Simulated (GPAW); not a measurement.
## Angle-resolved view of monolayer T-SnS2

How far below the vacuum do the levels of monolayer T-SnS2 lie, and where along the normal do they sit? Spin–orbit coupling is left out of the bands unless a step names it.

Main program and level: GPAW 26.7.0; DFT, PBEsol, PAW datasets of GPAW, plane waves, scalar-relativistic.

**1. Set-up**

The cell holds 3 atoms: 2 S and 1 Sn. Its edges and angles: a = 3.639 Å, b = 3.639 Å, c = 17.934 Å, α = 90.0°, β = 90.0°, γ = 120.0°. It derives from SnS2. How the cell was made: sheets cut from a layered crystal; 1 sheet. Regions: L1, 1 atom (1 S); L2, 1 atom (1 Sn); L3, 1 atom (1 S). Vacuum lies along c.

Structure file:

```xyz
3
Lattice="3.6390 0.0000 0.0000 -1.8195 3.1515 0.0000 0.0000 0.0000 17.9340" Properties=species:S:1:pos:R:3
S     0.0000    2.1010   10.4340
Sn    0.0000    0.0000    8.9670
S     1.8195    1.0505    7.5000
```

**2. Relaxing the atoms**

Levels and vacuum steps follow bond lengths, so the atoms are relaxed first.

run.py reads:

```python
import json
import numpy as np
from ase import Atoms
from ase.parallel import paropen
from gpaw import GPAW, PW, FermiDirac, Mixer, MixerDif, setup_paths
from ase.constraints import FixAtoms
from ase.optimize import BFGS

setup_paths.insert(0, '.')
atoms = Atoms(['S', 'Sn', 'S'],
              cell=[[3.639, 0.0, 0.0], [-1.8195, 3.151466, 0.0], [0.0, 0.0, 17.934]],
              scaled_positions=[[0.333333, 0.666667, 0.5818], [0.0, 0.0, 0.5], [0.666667, 0.333333, 0.4182]],
              pbc=(True, True, True))
params = dict(mode=PW(420),
              xc='PBEsol',
              kpts={'size': (6, 6, 1), 'gamma': True},
              occupations=FermiDirac(0.02),
              nbands=-8,
              maxiter=200,
              txt='gs.txt',
              mixer=Mixer(0.05, 8, 80))
atoms.calc = calc = GPAW(**params)
opt = BFGS(atoms, trajectory='relax.traj', logfile='relax.log')
done = opt.run(fmax=0.03, steps=45)
atoms.get_potential_energy()
ef = calc.get_fermi_level()
nk, ns = len(calc.get_ibz_k_points()), calc.get_number_of_spins()
out = dict(free=atoms.get_potential_energy(force_consistent=True), ef=ef, nel=calc.get_number_of_electrons(), cell=atoms.cell[:], frac=atoms.get_scaled_positions(wrap=False),
           eig=[[calc.get_eigenvalues(k, s) for k in range(nk)] for s in range(ns)], forces=atoms.get_forces(apply_constraint=False), done=bool(done))
out['v'] = calc.get_electrostatic_potential().mean(axis=(0, 1))
with paropen('out.json', 'w') as f:
    json.dump(out, f, default=lambda a: a.tolist())
```

Started as:

```console
gpaw-setup -f PBEsol S > setup.log
gpaw-setup -f PBEsol Sn > setup.log
OMP_NUM_THREADS=1 mpirun -n 4 gpaw python run.py > run.log
```

Numbers of over 12 decimals in the logs are rounded to 6 here.

The program printed:

```text
__  _  _
 | _ |_)|_||  |
 |__||  | ||/\| - 26.7.0

units:  Angstrom and eV
cores:  4
OpenMP: True

Versions:

Paths:

Git-hashes:

OMP_NUM_THREADS: 1

Environment variables:
  GPAW_CPUPY:          False
  GPAW_DEBUG:          False
  GPAW_MPI_BACKEND:    cgpaw
  GPAW_MPI_OPTIONS:    None
  GPAW_NO_C_EXTENSION: False
  GPAW_NO_GPU_MPI:     False
  GPAW_TRACE:          False
  GPAW_USE_GPUS:       False

Input parameters:
  mode=PW(ecut=420.0),
  kpts=MonkhorstPack(size=(6, 6, 1), gamma=True),
  maxiter=200,
  mixer=Pulay(name='pulay', nmaxold=8, beta=0.05, weight=80, sigma=0.015, g_ss=None),
  nbands=-8,
  occupations=Occupations(name='fermi-dirac', width=0.02, fixmagmom=False),
  xc=XC(name='PBEsol')

Diagonalizing LCAO Hamiltonian
Converting LCAO to pw mode

         S

       Sn
            S

Atoms  # Å, Bohr magnetons
|   | symbol |         x |        y |         z |    initial magnetic moments |
|---|--------|-----------|----------|-----------|-----------------------------|
| 0 |      S | -0.000002 | 2.100978 | 10.434001 | ( 0.0000,  0.0000,  0.0000) |
| 1 |     Sn |  0.000000 | 0.000000 |  8.967000 | ( 0.0000,  0.0000,  0.0000) |
| 2 |      S |  1.819502 | 1.050488 |  7.499999 | ( 0.0000,  0.0000,  0.0000) |

Unit cell  # Å
| periodic |         x |        y |         z |   lengths |     angles |
|----------|-----------|----------|-----------|-----------|------------|
|      yes |  3.639000 | 0.000000 |  0.000000 |  3.639000 |  90.000000 |
|      yes | -1.819500 | 3.151466 |  0.000000 |  3.639000 |  90.000000 |
|      yes |  0.000000 | 0.000000 | 17.934000 | 17.934000 | 120.000003 |

Number of symmetries: 2
Symmetry operations  # r_c * U_cc + t_c -> r_c
|   | kind |            matrix            |
|---|------|------------------------------|
| 0 |  E   |  1, 0, 0,  0, 1, 0,  0, 0, 1 |
| 1 |  i   | -1, 0, 0,  0,-1, 0,  0, 0,-1 |

BZ-sampling:
  Number of BZ points: 36
  Number of IBZ points: 20

  Monkhorst-Pack size: [6, 6, 1]
  Monkhorst-Pack shift: [0.083333, 0.083333, 0.0]

K-points  # in reciprocal-cell coordinates
|     |                                coordinates |     weight |
|-----|--------------------------------------------|------------|
|   0 | (  0.00000000,   0.00000000,   0.00000000) | 0.02777778 |
|   1 | (  0.00000000,   0.16666667,   0.00000000) | 0.05555556 |
|   2 | (  0.00000000,   0.33333333,   0.00000000) | 0.05555556 |
|   3 | (  0.00000000,   0.50000000,   0.00000000) | 0.02777778 |
|   4 | (  0.16666667,  -0.33333333,   0.00000000) | 0.05555556 |
|   5 | (  0.16666667,  -0.16666667,   0.00000000) | 0.05555556 |
|   6 | (  0.16666667,   0.00000000,   0.00000000) | 0.05555556 |
|   7 | (  0.16666667,   0.16666667,   0.00000000) | 0.05555556 |
|   8 | (  0.16666667,   0.33333333,   0.00000000) | 0.05555556 |
|   9 | (  0.16666667,   0.50000000,   0.00000000) | 0.05555556 |
| ... |                                            |            |
|  19 | (  0.50000000,   0.50000000,   0.00000000) | 0.02777778 |

Plane wave coefficients: 4062
Cutoff: 420.0 eV

Spin-components: 1 (collinear spins)
Bands:           21
Projectors:      16
Spin-degeneracy: 2
Datatype:        complex128

  Storage: CPU
  Wave functions: 26_362_560 bytes (6_590_640 per core)
  Projectors: 28_873_280 bytes (7_218_320 per core)

Parallelization:
  kpt:    4
  domain: 1
  band:   1

Density:
  Valence electrons: 26.0
  Components: 1
  Grid points: [18 18 90]
  Charge: 0.0  # |e|

Potential:
  Grid points: [18 18 90]

species:
  S:
    name:    Sulfur
    Z:       16.0
    valence: 6
    core:    10
    charge:  0.0  # [|e|]
    compensation charges:
      type: gauss
      rc: 0.24  # [Å]
      lmax: 2
    cutoffs:
      filter: 1.77  # [Å]
      core: 1.66  # [Å]
    projectors
    | kind |    occ | energy [eV] | rcut [Å] |
    |------|--------|-------------|----------|
    |   3s |  2.000 |     -17.192 |    0.974 |
    |   3p |  4.000 |      -6.978 |    0.979 |
    |    s |        |      10.020 |    0.974 |
    |    p |        |      20.234 |    0.979 |
    |    d |        |       0.000 |    0.900 |

    Using partial waves for S as LCAO basis

  Sn:
    name:    Tin
    Z:       50.0
    valence: 14
    core:    36
    charge:  0.0  # [|e|]
    compensation charges:
      type: gauss
      rc: 0.38  # [Å]
      lmax: 2
    cutoffs:
      filter: 2.23  # [Å]
      core: 2.35  # [Å]
    projectors
    | kind |    occ | energy [eV] | rcut [Å] |
    |------|--------|-------------|----------|
    |   5s |  2.000 |     -10.584 |    1.201 |
    |   5p |  2.000 |      -3.711 |    1.270 |
    |   4d | 10.000 |     -25.798 |    1.185 |
    |    s |        |      16.628 |    1.201 |
    |    p |        |      23.501 |    1.270 |
    |    d |        |       1.413 |    1.185 |

    Using partial waves for Sn as LCAO basis

Reference energy: -189616.302005  # eV

eigensolver:
  PPCG
  Converge bands: occupied
  niter=2

density mixing:
  Pulay-Mixer
  Linear mixing parameters: 0.05
  Old densities: 8
  Fourier metric: weight=80, sigma=0.015

occupation numbers:
  Fermi-Dirac:
    width: 0.0200  # eV

poisson solver:
  ecut: 3360.0  # eV

xc functional:
  name: PBEsol with 2 nearest neighbor stencil

Initialization done in: 0.838 s

convergence criteria:
- Maximum [total energy] change in last 3 cyles: 0.0005 eV / valence electron
- Maximum integral of absolute [dens]ity change: 0.0001 electrons / valence electron
- Maximum integral of absolute [eigenst]ate change: 4e-08 eV^2 / valence electron
maximum number of iterations: 200

SCF iterations
|iter     |     time |      energy | eigst |  dens |
|---------|----------|-------------|-------|-------|
|iter:   1|       0s |  -14.769399 | +0.16 |       |
|iter:   2|       1s |  -14.694643 | -1.51 | -1.16 |
|iter:   3|       2s |  -14.383074 | -1.87 | -1.20 |
|iter:   4|       2s |  -14.354986 | -2.45 | -1.45 |
|iter:   5|       3s |  -14.338362 | -2.57 | -1.59 |
|iter:   6|       4s |  -14.347182 | -2.73 | -1.93 |
|iter:   7|       5s |  -14.334293c| -3.10 | -2.06 |
|iter:   8|       5s |  -14.334350c| -4.61 | -3.00 |
|iter:   9|       6s |  -14.334356c| -5.31 | -3.06 |
|iter:  10|       7s |  -14.334339c| -5.62 | -3.34 |
|iter:  11|       8s |  -14.334343c| -6.46 | -3.79 |
|iter:  12|       8s |  -14.334343c| -7.40c| -4.22c|

Converged in 12 steps
SCF loop duration: 8.621 s (0.718 s/step)
Energy contributions relative to reference atoms: (reference = -189616.302005)

Energy contributions:
  Kinetic:          20.976123
  Coulomb:         -19.295980
  Zero:              0.055436
  External:          0.000000
  Xc:              -16.069923
  Entropy:          -0.000000
  Spinorbit:         0.000000
  ----------------------------
  Free energy:     -14.334343
  Extrapolated:    -14.334343

dipole moment: (-6.059851, -10.495969, 0.000014)  # |e|*Ang

Fermi level: -2.085
Eigenvalues  # (at kpt = [0.000, 0.000, 0.000])
| band index |      eig [eV] | occ [0-2] |
|------------|---------------|-----------|
|          0 |       -23.762 |     2.000 |
|        ... |               |           |
|          5 |       -16.671 |     2.000 |
|          6 |       -14.817 |     2.000 |
|          7 |        -8.000 |     2.000 |
|          8 |        -3.954 |     2.000 |
|          9 |        -3.565 |     2.000 |
|         10 |        -3.565 |     2.000 |
|         11 |        -3.156 |     2.000 |
|         12 |        -3.156 |     2.000 |
|         13 |        -0.551 |     0.000 |
|         14 |         0.681 |     0.000 |
|         15 |         2.348 |     0.000 |
|         16 |         2.348 |     0.000 |
|         17 |         3.302 |     0.000 |
|         18 |         3.461 |     0.000 |
|         19 |         4.348 |     0.000 |
|         20 |         5.600 |     0.000 |

Gap: 1.565 eV
Transition (v -> c):
  (s=0, k=5, n=12, [0.17, -0.17, 0.00]) -> (s=0, k=3, n=13, [0.00, 0.50, 0.00])
Direct/indirect transitions are different
Direct gap: 1.829 eV
Transition at: (s=0, k=19, n=12, [0.50, 0.50, 0.00])

Forces  # eV/Ang
|        x |        y |        z |
|----------|----------|----------|
| -0.00012 |  0.00002 |  0.08675 |  # S    0
|  0.00000 |  0.00000 |  0.00000 |  # Sn   1
|  0.00012 | -0.00002 | -0.08675 |  # S    2

Force computation time: 0.074  # s

         S

       Sn
            S

Atoms  # Å, Bohr magnetons
|   | symbol |         x |        y |         z |    initial magnetic moments |
|---|--------|-----------|----------|-----------|-----------------------------|
| 0 |      S | -0.000004 | 2.100979 | 10.435240 | ( 0.0000,  0.0000,  0.0000) |
| 1 |     Sn |  0.000000 | 0.000000 |  8.967000 | ( 0.0000,  0.0000,  0.0000) |
| 2 |      S |  1.819504 | 1.050487 |  7.498760 | ( 0.0000,  0.0000,  0.0000) |

Unit cell  # Å
| periodic |         x |        y |         z |   lengths |     angles |
|----------|-----------|----------|-----------|-----------|------------|
|      yes |  3.639000 | 0.000000 |  0.000000 |  3.639000 |  90.000000 |
|      yes | -1.819500 | 3.151466 |  0.000000 |  3.639000 |  90.000000 |
|      yes |  0.000000 | 0.000000 | 17.934000 | 17.934000 | 120.000003 |

Initialization done in: 0.174 s

convergence criteria:
- Maximum [total energy] change in last 3 cyles: 0.0005 eV / valence electron
- Maximum integral of absolute [dens]ity change: 0.0001 electrons / valence electron
- Maximum integral of absolute [eigenst]ate change: 4e-08 eV^2 / valence electron
maximum number of iterations: 200

SCF iterations
|iter     |     time |      energy | eigst |  dens |
|---------|----------|-------------|-------|-------|
|iter:   1|       9s |  -14.334599c| -5.21 |       |
|iter:   2|      10s |  -14.334580c| -6.85 | -3.41 |
|iter:   3|      11s |  -14.334527c| -5.57 | -3.48 |
|iter:   4|      11s |  -14.334525c| -7.39 | -3.86 |
|iter:   5|      12s |  -14.334514c| -6.70 | -3.99 |
|iter:   6|      13s |  -14.334514c| -7.14 | -4.15c|
|iter:   7|      13s |  -14.334514c| -7.93c| -4.36c|

Converged in 7 steps
SCF loop duration: 4.933 s (0.705 s/step)
Energy contributions relative to reference atoms: (reference = -189616.302005)

Energy contributions:
  Kinetic:          20.833330
  Coulomb:         -19.172433
  Zero:              0.052043
  External:          0.000000
  Xc:              -16.047453
  Entropy:          -0.000000
  Spinorbit:         0.000000
  ----------------------------
  Free energy:     -14.334514
  Extrapolated:    -14.334514

dipole moment: (-6.059448, -10.495270, 0.000463)  # |e|*Ang

Fermi level: -2.085
Eigenvalues  # (at kpt = [0.000, 0.000, 0.000])
| band index |      eig [eV] | occ [0-2] |
|------------|---------------|-----------|
|          0 |       -23.762 |     2.000 |
|        ... |               |           |
|          5 |       -16.666 |     2.000 |
|          6 |       -14.816 |     2.000 |
|          7 |        -8.004 |     2.000 |
|          8 |        -3.956 |     2.000 |
|          9 |        -3.562 |     2.000 |
|         10 |        -3.562 |     2.000 |
|         11 |        -3.153 |     2.000 |
|         12 |        -3.153 |     2.000 |
|         13 |        -0.552 |     0.000 |
|         14 |         0.684 |     0.000 |
|         15 |         2.350 |     0.000 |
|         16 |         2.350 |     0.000 |
|         17 |         3.302 |     0.000 |
|         18 |         3.462 |     0.000 |
|         19 |         4.348 |     0.000 |
|         20 |         5.600 |     0.000 |

Gap: 1.561 eV
Transition (v -> c):
  (s=0, k=5, n=12, [0.17, -0.17, 0.00]) -> (s=0, k=3, n=13, [0.00, 0.50, 0.00])
Direct/indirect transitions are different
Direct gap: 1.826 eV
Transition at: (s=0, k=16, n=12, [0.50, 0.00, 0.00])

Forces  # eV/Ang
|        x |        y |        z |
|----------|----------|----------|
|  0.00002 | -0.00000 |  0.06925 |  # S    0
|  0.00000 |  0.00000 |  0.00000 |  # Sn   1
| -0.00002 |  0.00000 | -0.06925 |  # S    2

Force computation time: 0.062  # s

         S

       Sn
            S

Atoms  # Å, Bohr magnetons
|   | symbol |         x |        y |         z |    initial magnetic moments |
|---|--------|-----------|----------|-----------|-----------------------------|
| 0 |      S | -0.000002 | 2.100978 | 10.440144 | ( 0.0000,  0.0000,  0.0000) |
| 1 |     Sn |  0.000000 | 0.000000 |  8.967000 | ( 0.0000,  0.0000,  0.0000) |
| 2 |      S |  1.819502 | 1.050488 |  7.493856 | ( 0.0000,  0.0000,  0.0000) |

Unit cell  # Å
| periodic |         x |        y |         z |   lengths |     angles |
|----------|-----------|----------|-----------|-----------|------------|
|      yes |  3.639000 | 0.000000 |  0.000000 |  3.639000 |  90.000000 |
|      yes | -1.819500 | 3.151466 |  0.000000 |  3.639000 |  90.000000 |
|      yes |  0.000000 | 0.000000 | 17.934000 | 17.934000 | 120.000003 |

Initialization done in: 0.174 s

convergence criteria:
- Maximum [total energy] change in last 3 cyles: 0.0005 eV / valence electron
- Maximum integral of absolute [dens]ity change: 0.0001 electrons / valence electron
- Maximum integral of absolute [eigenst]ate change: 4e-08 eV^2 / valence electron
maximum number of iterations: 200

SCF iterations
|iter     |     time |      energy | eigst |  dens |
|---------|----------|-------------|-------|-------|
|iter:   1|      14s |  -14.336244c| -3.97 |       |
|iter:   2|      15s |  -14.335936c| -5.64 | -2.79 |
|iter:   3|      16s |  -14.335057c| -4.34 | -2.87 |
|iter:   4|      17s |  -14.335027c| -6.18 | -3.26 |
|iter:   5|      17s |  -14.334864c| -5.53 | -3.40 |
|iter:   6|      18s |  -14.334856c| -6.10 | -3.55 |
|iter:   7|      19s |  -14.334851c| -6.78 | -3.80 |
|iter:   8|      19s |  -14.334851c| -7.24 | -4.07c|
|iter:   9|      20s |  -14.334851c| -8.08c| -4.85c|

Converged in 9 steps
SCF loop duration: 6.091 s (0.677 s/step)
Energy contributions relative to reference atoms: (reference = -189616.302005)

Energy contributions:
  Kinetic:          20.402898
  Coulomb:         -18.827655
  Zero:              0.053407
  External:          0.000000
  Xc:              -15.963501
  Entropy:          -0.000000
  Spinorbit:         0.000000
  ----------------------------
  Free energy:     -14.334851
  Extrapolated:    -14.334851

dipole moment: (-6.059653, -10.495626, 0.000134)  # |e|*Ang

Fermi level: -2.085
Eigenvalues  # (at kpt = [0.000, 0.000, 0.000])
| band index |      eig [eV] | occ [0-2] |
|------------|---------------|-----------|
|          0 |       -23.759 |     2.000 |
|        ... |               |           |
|          5 |       -16.644 |     2.000 |
|          6 |       -14.811 |     2.000 |
|          7 |        -8.018 |     2.000 |
|          8 |        -3.965 |     2.000 |
|          9 |        -3.546 |     2.000 |
|         10 |        -3.546 |     2.000 |
|         11 |        -3.140 |     2.000 |
|         12 |        -3.140 |     2.000 |
|         13 |        -0.556 |     0.000 |
|         14 |         0.696 |     0.000 |
|         15 |         2.358 |     0.000 |
|         16 |         2.358 |     0.000 |
|         17 |         3.303 |     0.000 |
|         18 |         3.462 |     0.000 |
|         19 |         4.350 |     0.000 |
|         20 |         5.604 |     0.000 |

Gap: 1.546 eV
Transition (v -> c):
  (s=0, k=5, n=12, [0.17, -0.17, 0.00]) -> (s=0, k=3, n=13, [0.00, 0.50, 0.00])
Direct/indirect transitions are different
Direct gap: 1.815 eV
Transition at: (s=0, k=3, n=12, [0.00, 0.50, 0.00])

Forces  # eV/Ang
|        x |        y |        z |
|----------|----------|----------|
|  0.00001 | -0.00000 |  0.00666 |  # S    0
|  0.00000 |  0.00000 |  0.00000 |  # Sn   1
| -0.00001 |  0.00000 | -0.00666 |  # S    2

Force computation time: 0.079  # s
```

Elapsed: 23 s, on 4 MPI ranks of Arm Neoverse V2, shared host; 91 s of CPU time.

Step by step:

| step | energy less that of the first step (eV) | largest force (eV/Å) |
| --- | --- | --- |
| 1 | 0.0000 | 0.0867 |
| 2 | -0.0002 | 0.0692 |
| 3 | -0.0005 | 0.0067 |

The relaxed structure:

```xyz
3
Lattice="3.6390 0.0000 0.0000 -1.8195 3.1515 0.0000 0.0000 0.0000 17.9340" Properties=species:S:1:pos:R:3
S     0.0000    2.1010   10.4401
Sn    0.0000    0.0000    8.9670
S     1.8195    1.0505    7.4939
```

A gap read on the k-mesh alone can miss the band edges.

This step gave:

```
free energy                                                         : -14.33 eV
Fermi energy                                                        : -2.085 eV
gap on the k-mesh                                                   : 1.546 eV
ionisation potential, upper face                                    : 6.750 eV
upper vacuum level less the lowest empty level (Kohn–Sham affinity) : 5.204 eV
ionisation potential, lower face                                    : 6.750 eV
```

(Continued in part 2 of 2.)

[Logs are printed without paths, hosts, clocks, repeated set-up lines and the standing remarks that a program may print on its own settings, such as how far it seeks lower states.]

[Hosts, paths, dates, database ids (printed as entryN), source tags and the programs' standing remarks are cut or masked in the printed files.]

[Maps of the electrostatic potential energy from the unnamed code leave out the sawtooth potential of an applied field or a dipole correction, so their vacuum need not be flat; work functions include it.]
